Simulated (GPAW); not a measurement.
Two runs for the O K edge of atom 2 in LiTiO2 (R3m). Run A: GPAW, LDA, excited-electron core hole (neutral cell), 16-atom cell with 5.8 Å between holes, 5×5×5 k points, dipole transitions, Gaussian full width 0.9 eV up to 4 eV, rising linearly to 3.5 eV at 25 eV. Run B differs in one choice.

Energy from the lowest empty level; intensity scaled to a mean of 1 over the first 20 eV:

```
E (eV)     A     B
  -2.0  0.00  0.00
  -1.5  0.00  0.00
  -1.0  0.01  0.01
  -0.5  0.11  0.12
   0.0  0.55  0.62
   0.5  1.03  1.12
   1.0  1.13  1.20
   1.5  1.08  1.14
   2.0  1.01  1.41
   2.5  1.61  2.05
   3.0  1.91  1.26
   3.5  0.99  0.49
   4.0  0.58  0.74
   4.5  1.07  1.45
   5.0  1.65  1.64
   5.5  1.29  1.02
   6.0  0.71  0.79
   6.5  0.74  1.12
   7.0  1.12  1.46
   7.5  1.43  1.41
   8.0  1.41  1.27
   8.5  1.31  1.33
   9.0  1.35  1.50
   9.5  1.46  1.79
  10.0  1.65  2.16
  10.5  1.92  2.29
  11.0  2.06  2.01
  11.5  1.93  1.53
  12.0  1.63  1.07
  12.5  1.32  0.70
  13.0  1.00  0.46
  13.5  0.67  0.32
  14.0  0.43  0.25
  14.5  0.28  0.23
  15.0  0.22  0.25
  15.5  0.20  0.32
  16.0  0.23  0.41
  16.5  0.30  0.47
  17.0  0.38  0.49
  17.5  0.45  0.47
  18.0  0.47  0.43
  18.5  0.46  0.42
  19.0  0.44  0.42
  19.5  0.42  0.45
  20.0  0.43  0.48
  20.5  0.45  0.52
  21.0  0.48  0.56
  21.5  0.51  0.59
  22.0  0.54  0.60
  22.5  0.56  0.62
  23.0  0.57  0.62
  23.5  0.58  0.63
  24.0  0.58  0.65
  24.5  0.59  0.67
  25.0  0.59  0.72
  25.5  0.61  0.80
  26.0  0.64  0.92
  26.5  0.68  1.07
  27.0  0.76  1.25
  27.5  0.88  1.43
  28.0  1.03  1.58
  28.5  1.21  1.69
  29.0  1.38  1.74
  29.5  1.54  1.73
  30.0  1.65  1.66
  30.5  1.70  1.56
  31.0  1.70  1.42
  31.5  1.64  1.27
  32.0  1.56  1.11
```

Q: What was changed?
a) the volume of the cell
b) the k mesh of the field
c) the plane-wave cutoff
d) the k mesh of the spectrum

(a): run B changes the volume scale from 1 to 1.09. The scaled spectrum changes by 26 % r.m.s. A shift of -0.4 eV leaves 14 %. The highest intensity below 16 eV goes from 11.0 eV (2.06) to 10.4 eV (2.30). Other settings could leave a like mark; this is the one that was changed.

What the underlying runs cost (GPAW, LDA, LiTiO2, cutoff 500 eV), all on 2 MPI ranks of Arm Neoverse V1, shared host:

| run | atoms | k-mesh | spectrum's k-mesh | empty bands | core hole | wall time |
| --- | --- | --- | --- | --- | --- | --- |
| SCF | 4 | 10×10×10 | – | – | – | 2.9 min |
| core-level spectrum | 16 | 4×4×4 | 5×5×5 | 115 | XCH | 11 min |
| core-level spectrum | 16 | 4×4×4 | 5×5×5 | 123 | XCH | 16 min |

[Banner, clock and machine lines of the logs are left out without a mark of their own.]

[Logs are printed without paths, hosts, clocks, repeated set-up lines and the standing remarks that a program may print on its own settings, such as how far it seeks lower states.]

[Hosts, paths, dates, database ids (printed as entryN), source tags and the programs' standing remarks are cut or masked in the printed files.]

[Lists of maxima count a maximum above −3 eV only where it reaches 4 % of the highest in the window and stands out from its surroundings by 2 % of it (1.5 % where it reaches 55 %); shoulders and weaker maxima are passed over, and of the rest the first, up to two pre-edge ones and the few strongest are named.]
